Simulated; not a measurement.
# Rb_Al (0) in a 72-atom cell of AlN (P6_3mc)

Aim: the structure, spin and electronic states of Rb_Al in AlN (P6_3mc) with charge 0. The model is a cell of 72 host atoms with 1 Al taken out and 1 Rb put in.

Calculated with an electronic-structure code; plane-wave PAW DFT, r2SCAN; relaxation and single points of a defect supercell.

## (1) The starting structure

The cell holds 72 atoms: 35 Al, 36 N and 1 Rb. Cell: a = 9.320 Å, b = 9.320 Å, c = 9.956 Å, α = 90.0°, β = 90.0°, γ = 120.0°. It derives from AlN (space group P6_3mc). Nearest the centre at fractional (0.444, 0.556, 0.500): Rb34 at 0.00 Å, N11 at 1.89 Å, N43 at 1.89 Å, N35 at 1.89 Å, N40 at 1.90 Å, Al9 at 3.07 Å, Al13 at 3.07 Å, Al41 at 3.07 Å.

Coordinates:

```xyz
72
Lattice="9.3196 0.0000 0.0000 -4.6598 8.0710 0.0000 0.0000 0.0000 9.9565" Properties=species:S:1:pos:R:3 pbc="T T T"
Al    1.5533    0.8968    2.4852
Al    0.0000    1.7936    4.9743
N     1.5533    0.8968    4.3848
N     0.0000    1.7936    1.8957
Al    1.5533    0.8968    7.4634
Al    0.0000    1.7936    9.9525
N     1.5533    0.8968    9.3631
N     0.0000    1.7936    6.8739
Al    0.0000    3.5871    2.4852
Al   -1.5533    4.4839    4.9743
N     0.0000    3.5871    4.3848
N    -1.5533    4.4839    1.8957
Al    0.0000    3.5871    7.4634
Al   -1.5533    4.4839    9.9525
N     0.0000    3.5871    9.3631
N    -1.5533    4.4839    6.8739
Al   -1.5533    6.2774    2.4852
Al   -3.1065    7.1742    4.9743
N    -1.5533    6.2774    4.3848
N    -3.1065    7.1742    1.8957
Al   -1.5533    6.2774    7.4634
Al   -3.1065    7.1742    9.9525
N    -1.5533    6.2774    9.3631
N    -3.1065    7.1742    6.8739
Al    4.6598    0.8968    2.4852
Al    3.1065    1.7936    4.9743
N     4.6598    0.8968    4.3848
N     3.1065    1.7936    1.8957
Al    4.6598    0.8968    7.4634
Al    3.1065    1.7936    9.9525
N     4.6598    0.8968    9.3631
N     3.1065    1.7936    6.8739
Al    3.1065    3.5871    2.4852
Rb    1.5533    4.4839    4.9743
N     3.1065    3.5871    4.3848
N     1.5533    4.4839    1.8957
Al    3.1065    3.5871    7.4634
Al    1.5533    4.4839    9.9525
N     3.1065    3.5871    9.3631
N     1.5533    4.4839    6.8739
Al    1.5533    6.2774    2.4852
Al    0.0000    7.1742    4.9743
N     1.5533    6.2774    4.3848
N     0.0000    7.1742    1.8957
Al    1.5533    6.2774    7.4634
Al    0.0000    7.1742    9.9525
N     1.5533    6.2774    9.3631
N     0.0000    7.1742    6.8739
Al    7.7663    0.8968    2.4852
Al    6.2130    1.7936    4.9743
N     7.7663    0.8968    4.3848
N     6.2130    1.7936    1.8957
Al    7.7663    0.8968    7.4634
Al    6.2130    1.7936    9.9525
N     7.7663    0.8968    9.3631
N     6.2130    1.7936    6.8739
Al    6.2130    3.5871    2.4852
Al    4.6598    4.4839    4.9743
N     6.2130    3.5871    4.3848
N     4.6598    4.4839    1.8957
Al    6.2130    3.5871    7.4634
Al    4.6598    4.4839    9.9525
N     6.2130    3.5871    9.3631
N     4.6598    4.4839    6.8739
Al    4.6598    6.2774    2.4852
Al    3.1065    7.1742    4.9743
N     4.6598    6.2774    4.3848
N     3.1065    7.1742    1.8957
Al    4.6598    6.2774    7.4634
Al    3.1065    7.1742    9.9525
N     4.6598    6.2774    9.3631
N     3.1065    7.1742    6.8739
```

Screening for the image-charge correction: ε∞ = (4.49, 4.49, 4.72), ε0 = (8.15, 8.15, 9.65), computed on the host (DFPT, PBEsol, on the r2SCAN cell), and a cell off the functional's own equilibrium shifts the ionic part.

The cell's shortest repeat is 9.3 Å.

## (2) Relaxing the atoms, r2SCAN

Each atom starts 0.05 Å or so off its site in a random direction: a symmetric start keeps its symmetry, and would miss off-centre moves and Jahn–Teller distortions. Forces are taken at one point at (¼, ¼, ¼).

The input, q0.relax/input.yaml:

```yaml
crystal:
  lattice:
    - [9.31956554, 9.0e-08, 0.0]
    - [-4.65978284, 8.07098046, 0.0]
    - [0.0, 0.0, 9.95647772]
  atoms:
    - { symbol: Al, position: [0.22222222, 0.11111111, 0.24960167] }
    - { symbol: Al, position: [0.11111111, 0.22222222, 0.49960167] }
    - { symbol: "N", position: [0.22222222, 0.11111111, 0.44039833] }
    - { symbol: "N", position: [0.11111111, 0.22222222, 0.19039833] }
    - { symbol: Al, position: [0.22222222, 0.11111111, 0.74960167] }
    - { symbol: Al, position: [0.11111111, 0.22222222, 0.99960167] }
    - { symbol: "N", position: [0.22222222, 0.11111111, 0.94039833] }
    - { symbol: "N", position: [0.11111111, 0.22222222, 0.69039833] }
    - { symbol: Al, position: [0.22222222, 0.44444444, 0.24960167] }
    - { symbol: Al, position: [0.11111111, 0.55555556, 0.49960167] }
    - { symbol: "N", position: [0.22222222, 0.44444444, 0.44039833] }
    - { symbol: "N", position: [0.11111111, 0.55555556, 0.19039833] }
    - { symbol: Al, position: [0.22222222, 0.44444444, 0.74960167] }
    - { symbol: Al, position: [0.11111111, 0.55555556, 0.99960167] }
    - { symbol: "N", position: [0.22222222, 0.44444444, 0.94039833] }
    - { symbol: "N", position: [0.11111111, 0.55555556, 0.69039833] }
    - { symbol: Al, position: [0.22222222, 0.77777778, 0.24960167] }
    - { symbol: Al, position: [0.11111111, 0.88888889, 0.49960167] }
    - { symbol: "N", position: [0.22222222, 0.77777778, 0.44039833] }
    - { symbol: "N", position: [0.11111111, 0.88888889, 0.19039833] }
    - { symbol: Al, position: [0.22222222, 0.77777778, 0.74960167] }
    - { symbol: Al, position: [0.11111111, 0.88888889, 0.99960167] }
    - { symbol: "N", position: [0.22222222, 0.77777778, 0.94039833] }
    - { symbol: "N", position: [0.11111111, 0.88888889, 0.69039833] }
    - { symbol: Al, position: [0.55555556, 0.11111111, 0.24960167] }
    - { symbol: Al, position: [0.44444444, 0.22222222, 0.49960167] }
    - { symbol: "N", position: [0.55555556, 0.11111111, 0.44039833] }
    - { symbol: "N", position: [0.44444444, 0.22222222, 0.19039833] }
    - { symbol: Al, position: [0.55555556, 0.11111111, 0.74960167] }
    - { symbol: Al, position: [0.44444444, 0.22222222, 0.99960167] }
    - { symbol: "N", position: [0.55555556, 0.11111111, 0.94039833] }
    - { symbol: "N", position: [0.44444444, 0.22222222, 0.69039833] }
    - { symbol: Al, position: [0.55555556, 0.44444444, 0.24960167] }
    - { symbol: Rb, position: [0.44444444, 0.55555556, 0.49960167] }
    - { symbol: "N", position: [0.55555556, 0.44444444, 0.44039833] }
    - { symbol: "N", position: [0.44444444, 0.55555556, 0.19039833] }
    - { symbol: Al, position: [0.55555556, 0.44444444, 0.74960167] }
    - { symbol: Al, position: [0.44444444, 0.55555556, 0.99960167] }
    - { symbol: "N", position: [0.55555556, 0.44444444, 0.94039833] }
    - { symbol: "N", position: [0.44444444, 0.55555556, 0.69039833] }
    - { symbol: Al, position: [0.55555556, 0.77777778, 0.24960167] }
    - { symbol: Al, position: [0.44444444, 0.88888889, 0.49960167] }
    - { symbol: "N", position: [0.55555556, 0.77777778, 0.44039833] }
    - { symbol: "N", position: [0.44444444, 0.88888889, 0.19039833] }
    - { symbol: Al, position: [0.55555556, 0.77777778, 0.74960167] }
    - { symbol: Al, position: [0.44444444, 0.88888889, 0.99960167] }
    - { symbol: "N", position: [0.55555556, 0.77777778, 0.94039833] }
    - { symbol: "N", position: [0.44444444, 0.88888889, 0.69039833] }
    - { symbol: Al, position: [0.88888889, 0.11111111, 0.24960167] }
    - { symbol: Al, position: [0.77777778, 0.22222222, 0.49960167] }
    - { symbol: "N", position: [0.88888889, 0.11111111, 0.44039833] }
    - { symbol: "N", position: [0.77777778, 0.22222222, 0.19039833] }
    - { symbol: Al, position: [0.88888889, 0.11111111, 0.74960167] }
    - { symbol: Al, position: [0.77777778, 0.22222222, 0.99960167] }
    - { symbol: "N", position: [0.88888889, 0.11111111, 0.94039833] }
    - { symbol: "N", position: [0.77777778, 0.22222222, 0.69039833] }
    - { symbol: Al, position: [0.88888889, 0.44444444, 0.24960167] }
    - { symbol: Al, position: [0.77777778, 0.55555556, 0.49960167] }
    - { symbol: "N", position: [0.88888889, 0.44444444, 0.44039833] }
    - { symbol: "N", position: [0.77777778, 0.55555556, 0.19039833] }
    - { symbol: Al, position: [0.88888889, 0.44444444, 0.74960167] }
    - { symbol: Al, position: [0.77777778, 0.55555556, 0.99960167] }
    - { symbol: "N", position: [0.88888889, 0.44444444, 0.94039833] }
    - { symbol: "N", position: [0.77777778, 0.55555556, 0.69039833] }
    - { symbol: Al, position: [0.88888889, 0.77777778, 0.24960167] }
    - { symbol: Al, position: [0.77777778, 0.88888889, 0.49960167] }
    - { symbol: "N", position: [0.88888889, 0.77777778, 0.44039833] }
    - { symbol: "N", position: [0.77777778, 0.88888889, 0.19039833] }
    - { symbol: Al, position: [0.88888889, 0.77777778, 0.74960167] }
    - { symbol: Al, position: [0.77777778, 0.88888889, 0.99960167] }
    - { symbol: "N", position: [0.88888889, 0.77777778, 0.94039833] }
    - { symbol: "N", position: [0.77777778, 0.88888889, 0.69039833] }
  host:
    repeats: [3, 3, 2]
    atoms:
      - { symbol: Al, position: [0.66666667, 0.33333333, 0.49920333] }
      - { symbol: Al, position: [0.33333333, 0.66666667, 0.99920333] }
      - { symbol: "N", position: [0.66666667, 0.33333333, 0.88079667] }
      - { symbol: "N", position: [0.33333333, 0.66666667, 0.38079667] }
basis:
  ecutwfc: 500
  xc_grid: 2
hamiltonian:
  xc: r2scan
  pseudopotentials: { kind: paw, paw: { folder: soft_1 } }
kpoints:
  mp_grid: { grid: [1, 1, 1], shift: [0.25, 0.25, 0.25] }
scf:
  occupations: { method: fixed }
  max_iter: 60
output:
  forces: true
  charged_corrections:
    epsilon: [4.49, 4.49, 4.72]
    static_epsilon: [8.15, 8.15, 9.65]
    defect_position: [0.444444, 0.555556, 0.499602]
relax:
  f_tol: 0.02
  max_steps: 80
  random_displacement: { amplitude: 0.05, seed: 5223 }
checkpoint:
  write: "../q0.relax.run"
  compress: false
  write_wavefunctions: true
  write_every: 100000
```

Command:

```sh
$ dft run input.yaml --threads 4 --pin off --max-ram 15073MiB --backend cpu --events-out ev --progress --plain --runs-dir out
```

Numbers of over 12 decimals in the logs are rounded to 6 here.

Output:

```text
[... repeated set-up lines and file paths are left out, and long positions are rounded to six places ...]
Engine: dft, aarch64-unknown-linux-gnu
Pseudopotentials: kind: paw
Pseudopotential: Al, paw, valence charge 3, recommended cutoff 500 eV (meta_gga), soft_1/Al.paw
Pseudopotential: N, paw, valence charge 5, recommended cutoff 500 eV (meta_gga), soft_1/N.paw
Pseudopotential: Rb, paw, valence charge 9, recommended cutoff 500 eV (meta_gga), soft_1/Rb.paw
Functional definition: r2SCAN
  parameter k0 = 0.174
  parameter k1 = 0.065
  parameter a1 = 4.9479
  exchange = r2scan_x(k0 = k0, k1 = k1, a1 = a1)
  correlation = r2scan_c
Crystal: 72 atoms, lattice volume = 748.907 Å³
Basis set: ecut = 500 eV, 18913 PW (Γ), exchange–correlation on 144×144×150 points (8 copies of the dense FFT grid, shifted against one another)
Bands: 219, of which v1, the nominal top of the filled ones, is band 147 counted from 1 (146 counted from 0)
Symmetry: 1 space group operations
k-points: 1
Non-local potential: Al, projectors of the file, l = 0: 2, l = 1: 2, l = 2: 1
Non-local potential: N, projectors of the file, l = 0: 2, l = 1: 2, l = 2: 1
Non-local potential: Rb, projectors of the file, l = 0: 3, l = 1: 2, l = 2: 2
PAW form: soft (Blöchl's): semilocal exchange-correlation on the pseudo side does not see the compensation charge
PAW frozen core: Al, regenerated for the run's functional (the file was generated under x = pbe(κ = 0.804, μ = 0.219515), c = pbe(β = 0.066725))
PAW frozen core: N, regenerated for the run's functional (the file was generated under x = pbe(κ = 0.804, μ = 0.219515), c = pbe(β = 0.066725))
PAW frozen core: Rb, regenerated for the run's functional (the file was generated under x = pbe(κ = 0.804, μ = 0.219515), c = pbe(β = 0.066725))
PAW one-centre angular grid: Al, 302 points (default); XC on 160 Gauss nodes
PAW one-centre angular grid: N, 302 points (default); XC on 160 Gauss nodes
PAW one-centre angular grid: Rb, 302 points (default); XC on 160 Gauss nodes
Initial density: superposition of atomic densities (chi_scale 0.1, normalization cell, long waves kept (reshape's long-wave potential 0.20 eV rms))
Initial wavefunctions: pseudopotential atomic-orbital guess
Functional: x = r2scan, c = r2scan; τ floored in thin density (d = 2e-4 eV/Å³)
SCF iter   1: F=—  HF=-36181.143212 eV  |F-HF|=—  |Δ(HF+E_count)|=         —  Δρ=1.34e-1  dr2=1.73e2  dr2_τ=1.95e1  ethr=3.10e-3  ⟨swp⟩=5.0  Hψ=751  notcnv=0  defer=70
preconditioner: auto → Resta (q_TF=auto, 2.335 Å⁻¹)  ε∞=3.3  [insulator: Δε(μ)=0.092 eV  Ē_g=15.211 eV  n_scr=156 (ndim 8)  ℏωp=23.2 eV  f_vac=0.000  ε∞_Penn≈3.3]
SCF iter   2: F=—  HF=-36140.027947 eV  |F-HF|=—  |Δ(HF+E_count)|=    4.11e1  Δρ=5.30e-2  dr2=1.84e1  dr2_τ=4.11e0  ethr=3.10e-3  ⟨swp⟩=3.0  Hψ=392  notcnv=0  defer=64
SCF iter   3: F=—  HF=-36144.119245 eV  |F-HF|=—  |Δ(HF+E_count)|=    4.09e0  Δρ=4.22e-2  dr2=1.50e1  dr2_τ=1.48e0  ethr=3.10e-3  ⟨swp⟩=3.0  Hψ=382  notcnv=0  defer=66
SCF iter   4: F=—  HF=-36143.398769 eV  |F-HF|=—  |Δ(HF+E_count)|=   7.20e-1  Δρ=2.89e-2  dr2=6.75e0  dr2_τ=4.66e-1  ethr=3.10e-3  ⟨swp⟩=2.0  Hψ=379  notcnv=0  defer=66
SCF iter   5: F=—  HF=-36143.695495 eV  |F-HF|=—  |Δ(HF+E_count)|=   2.97e-1  Δρ=2.88e-2  dr2=7.54e0  dr2_τ=6.63e-1  ethr=2.30e-3  ⟨swp⟩=3.0  Hψ=306  notcnv=0  defer=69
SCF iter   6: F=—  HF=-36142.829796 eV  |F-HF|=—  |Δ(HF+E_count)|=   8.66e-1  Δρ=1.19e-2  dr2=1.26e0  dr2_τ=5.63e-2  ethr=2.30e-3  ⟨swp⟩=2.0  Hψ=231  notcnv=0  defer=68
SCF iter   7: F=—  HF=-36142.820030 eV  |F-HF|=—  |Δ(HF+E_count)|=   9.77e-3  Δρ=1.57e-2  dr2=2.02e0  dr2_τ=9.19e-2  ethr=4.29e-4  ⟨swp⟩=2.0  Hψ=159  notcnv=0  defer=66
SCF iter   8: F=—  HF=-36142.800659 eV  |F-HF|=—  |Δ(HF+E_count)|=   1.94e-2  Δρ=1.03e-2  dr2=8.76e-1  dr2_τ=8.94e-2  ethr=4.29e-4  ⟨swp⟩=2.0  Hψ=157  notcnv=0  defer=64
SCF iter   9: F=—  HF=-36142.805475 eV  |F-HF|=—  |Δ(HF+E_count)|=   4.82e-3  Δρ=9.92e-3  dr2=8.17e-1  dr2_τ=9.00e-3  ethr=2.98e-4  ⟨swp⟩=2.0  Hψ=156  notcnv=0  defer=64
SCF iter  10: F=—  HF=-36142.784459 eV  |F-HF|=—  |Δ(HF+E_count)|=   2.10e-2  Δρ=7.40e-3  dr2=4.84e-1  dr2_τ=9.07e-3  ethr=2.78e-4  ⟨swp⟩=1.0  Hψ=155  notcnv=0  defer=64
SCF iter  11: F=—  HF=-36142.794921 eV  |F-HF|=—  |Δ(HF+E_count)|=   1.05e-2  Δρ=1.45e-2  dr2=1.82e0  dr2_τ=8.76e-2  ethr=1.65e-4  ⟨swp⟩=2.0  Hψ=156  notcnv=0  defer=64  recentre
SCF iter  12: F=—  HF=-36142.769452 eV  |F-HF|=—  |Δ(HF+E_count)|=   2.55e-2  Δρ=3.97e-3  dr2=1.42e-1  dr2_τ=4.86e-3  ethr=1.65e-4  ⟨swp⟩=1.0  Hψ=227  notcnv=0  defer=64
SCF iter  13: F=—  HF=-36142.767943 eV  |F-HF|=—  |Δ(HF+E_count)|=   1.51e-3  Δρ=3.88e-3  dr2=1.34e-1  dr2_τ=5.26e-3  ethr=4.85e-5  ⟨swp⟩=1.0  Hψ=155  notcnv=0  defer=64
SCF iter  14: F=—  HF=-36142.764592 eV  |F-HF|=—  |Δ(HF+E_count)|=   3.35e-3  Δρ=1.58e-3  dr2=2.11e-2  dr2_τ=8.46e-4  ethr=4.57e-5  ⟨swp⟩=1.0  Hψ=155  notcnv=0  defer=64
SCF iter  15: F=—  HF=-36142.765306 eV  |F-HF|=—  |Δ(HF+E_count)|=   7.14e-4  Δρ=3.43e-3  dr2=1.00e-1  dr2_τ=4.34e-3  ethr=7.19e-6  ⟨swp⟩=2.0  Hψ=303  notcnv=0  defer=64  recentre
SCF iter  16: F=—  HF=-36142.764464 eV  |F-HF|=—  |Δ(HF+E_count)|=   8.43e-4  Δρ=1.65e-3  dr2=2.36e-2  dr2_τ=1.00e-3  ethr=7.19e-6  ⟨swp⟩=1.0  Hψ=155  notcnv=0  defer=64
[...]
relax step   4: F+E_penalty+E_count = -36152.38459066 eV  Δ(F+E_penalty+E_count) = -5.638e-1 eV  max|allowed force component| = 5.715e-1 eV/Å  Δτ_max = 0.1425 Å  (17 SCF iters, dr2 threshold 1.00e-4 eV, accepted)
relax step   5: F+E_penalty+E_count = -36152.42318093 eV  Δ(F+E_penalty+E_count) = -3.859e-2 eV  max|allowed force component| = 3.493e-1 eV/Å  Δτ_max = 0.0311 Å  (13 SCF iters, dr2 threshold 3.90e-5 eV, accepted)
relax step   6: F+E_penalty+E_count = -36152.45855882 eV  Δ(F+E_penalty+E_count) = -3.538e-2 eV  max|allowed force component| = 2.851e-1 eV/Å  Δτ_max = 0.1704 Å  (10 SCF iters, dr2 threshold 1.46e-5 eV, accepted)
relax step   7: F+E_penalty+E_count = -36152.48690332 eV  Δ(F+E_penalty+E_count) = -2.834e-2 eV  max|allowed force component| = 1.123e-1 eV/Å  Δτ_max = 0.0576 Å  (9 SCF iters, dr2 threshold 3.04e-5 eV, accepted)
relax step   8: F+E_penalty+E_count = -36152.43914281 eV  Δ(F+E_penalty+E_count) = +4.776e-2 eV  max|allowed force component| = 7.683e-1 eV/Å  Δτ_max = 0.1967 Å  (10 SCF iters, dr2 threshold 1.96e-6 eV, rejected (line search))
relax step   9: F+E_penalty+E_count = -36152.49466245 eV  Δ(F+E_penalty+E_count) = -7.759e-3 eV  max|allowed force component| = 2.561e-1 eV/Å  Δτ_max = 0.0778 Å  (14 SCF iters, accepted)
relax step  10: F+E_penalty+E_count = -36152.50502900 eV  Δ(F+E_penalty+E_count) = -1.037e-2 eV  max|allowed force component| = 1.224e-1 eV/Å  Δτ_max = 0.1000 Å  (9 SCF iters, dr2 threshold 1.02e-5 eV, accepted)
relax step  11: F+E_penalty+E_count = -36152.50916722 eV  Δ(F+E_penalty+E_count) = -4.138e-3 eV  max|allowed force component| = 1.957e-2 eV/Å  Δτ_max = 0.0397 Å  (9 SCF iters, dr2 threshold 3.42e-6 eV, accepted)
[...]
relax step  12: F+E_penalty+E_count = -36152.50916784 eV  Δ(F+E_penalty+E_count) = -6.203e-7 eV  max|allowed force component| = 1.963e-2 eV/Å  Δτ_max = 0.0000 Å  (5 SCF iters, accepted)
NSCF: frozen V_eff on 1 k-points
the band table was solved once a step of the walk had ended and its energy, with any forces and stress, was formed, with the checks that follow a solve (1179 applications of the Hamiltonian). They found nothing against the state; [...]
iter 1 solved again at ethr=2.31e-12 eV; its pass at ethr=3.10e-3 eV (dr2=6.80e-9 eV) is discarded
SCF iter   1: F=—  HF=-36152.509168 eV  |F-HF|=—  |Δ(HF+E_count)|=         —  Δρ=8.27e-7  dr2=6.61e-9  dr2_τ=8.94e-10  ethr=2.31e-12  ⟨swp⟩=3.0  Hψ=755  notcnv=0
SCF iter   2: F=-36152.509168 eV  HF=-36152.509168 eV  |F-HF|=2.86e-8  |Δ(HF+E_count)|=   1.96e-9  Δρ=1.66e-6  dr2=3.35e-8  dr2_τ=2.00e-9  ethr=2.25e-12  ⟨swp⟩=3.0  Hψ=373  notcnv=0
SCF 13 converged in 2 iterations: F = -36152.509168 eV  dr2 = 3.35e-8
NSCF: frozen V_eff on 1 k-points
the band table was solved once a step of the walk had ended and its energy, with any forces and stress, was formed, with the checks that follow a solve (778 applications of the Hamiltonian). They found nothing against the state; [...]
SCF converged after 2 iterations
Free energy (F): -36152.509168 eV
Harris-Foulkes:  -36152.509168 eV  (|F-HF|=2.86e-8)
Internal energy: -36152.509168 eV  (E = F + TS)
E sigma→0 (E₀):  -36152.509168 eV
Fermi energy:    7.886496 eV
--- Per-component energies (eV) ---
  E_band       = 412.612169
  E_kinetic    = 5859.289651
  E_local      = -7931.869756  (includes V_loc(G=0)·N_el)
  E_nonlocal   = 1757.388765
  E_hartree    = 2892.339534
  E_xc         = -3555.677539
  E_vxc        = -4362.619088  (∫ρ·V_xc dr)
  E_paw        = -23946.489046  (= ΣΔE_a)
  E_vpaw       = -927.061437  (= ΣTr[D̂ρ^β])
  E_aug_tail   = 0.000308  (compensation charges beyond the density's cutoff)
  E_vtau       = 232.804828  (kinetic-family band-sum trace: ∫τ·v_τ [+ j·A + Jᵃ·Aᵃ] dr)
  E_ewald      = -11224.176040
  E_core_change = -3.315044  (= ΣΔE_core)
  E_smearing   = -0.000000  (= −TS)
  E_closure    = -0.000000  (closes the sum)
  Σ components = -36152.509168   (vs F -36152.509168, Δ=0.00e0)
--- Forces (eV/Å), atoms counted from 1 ---
  atom   1  Al    -0.01122169    -0.00497145    -0.00142720
  atom   2  Al    -0.01314900     0.00502050    -0.00242012
  [... 6 atoms left out ...]
  atom   9  Al    -0.00910744    -0.00506710    -0.00829901
  [... 1 atom left out ...]
  atom  11  N      0.00890279    -0.00187106     0.01347193
  [... 1 atom left out ...]
  atom  13  Al     0.01797258     0.01419300     0.00459800
  [... 20 atoms left out ...]
  atom  34  Rb    -0.00425355     0.01956593     0.01871312
  atom  35  N     -0.01326863    -0.00280410    -0.01188909
  [... 1 atom left out ...]
  atom  37  Al    -0.01559921     0.00476091    -0.01114140
  [... 2 atoms left out ...]
  atom  40  N     -0.00378463    -0.00821689    -0.01342949
  atom  41  Al    -0.00059201     0.00919811    -0.01087687
  [... 1 atom left out ...]
  atom  43  N     -0.00378403    -0.00196391     0.00600389
  [... 1 atom left out ...]
  atom  45  Al    -0.00318494    -0.01411731    -0.01037356
  [... 27 atoms left out ...]
  max |Σ_I F_I| component: 2.70e-2 eV/Å
--- Band table (eV) ---
  k-point 0: bands = ["-18.3857", "-8.6507", "-8.4227", "-8.2602", [... 211 left out ...] "18.0940", "18.2070", "18.3167", "18.4090"]
--- Relaxed structure (12 steps of the walk, 11 accepted, 0 SCFs on fresh bases) ---
  F+E_penalty+E_count = -36152.50916784 eV   max|allowed force component| = 1.963e-2 eV/Å
  atoms:
    - { symbol: Al, position: [0.222030, 0.111710, 0.248677] }
    - { symbol: Al, position: [0.105179, 0.219417, 0.500405] }
    [... 6 atoms left out ...]
    - { symbol: Al, position: [0.216040, 0.442594, 0.239963] }
    [... 1 atom left out ...]
    - { symbol: N, position: [0.172138, 0.423499, 0.424665] }
    [... 1 atom left out ...]
    - { symbol: Al, position: [0.218822, 0.444540, 0.759937] }
    [... 20 atoms left out ...]
    - { symbol: Rb, position: [0.452860, 0.540433, 0.492029] }
    - { symbol: N, position: [0.590843, 0.410553, 0.420993] }
    [... 1 atom left out ...]
    - { symbol: Al, position: [0.556453, 0.444055, 0.761209] }
    [... 2 atoms left out ...]
    - { symbol: N, position: [0.443625, 0.556492, 0.742513] }
    - { symbol: Al, position: [0.557042, 0.783117, 0.241053] }
    [... 1 atom left out ...]
    - { symbol: N, position: [0.575100, 0.823849, 0.425428] }
    [... 1 atom left out ...]
    - { symbol: Al, position: [0.555658, 0.781202, 0.759729] }
    [... 27 atoms left out ...]
```

Wall time 3.6 min (4 threads of Arm Neoverse V1, shared host); peak memory 1.6 GiB; 14 min of CPU time.

[end of part 1 of 2]

[Logs are printed without paths, hosts, clocks, repeated set-up lines and the standing remarks that a program may print on its own settings, such as how far it seeks lower states.]

[Hosts, paths, dates, database ids (printed as entryN), source tags and the programs' standing remarks are cut or masked in the printed files.]

[A defect's name tells the site on which it was built; relaxed atoms can leave that site.]

[For some hosts the program warned that the k-mesh of the response run may be too coarse for force constants and the static dielectric constant; such warnings are not shown here.]
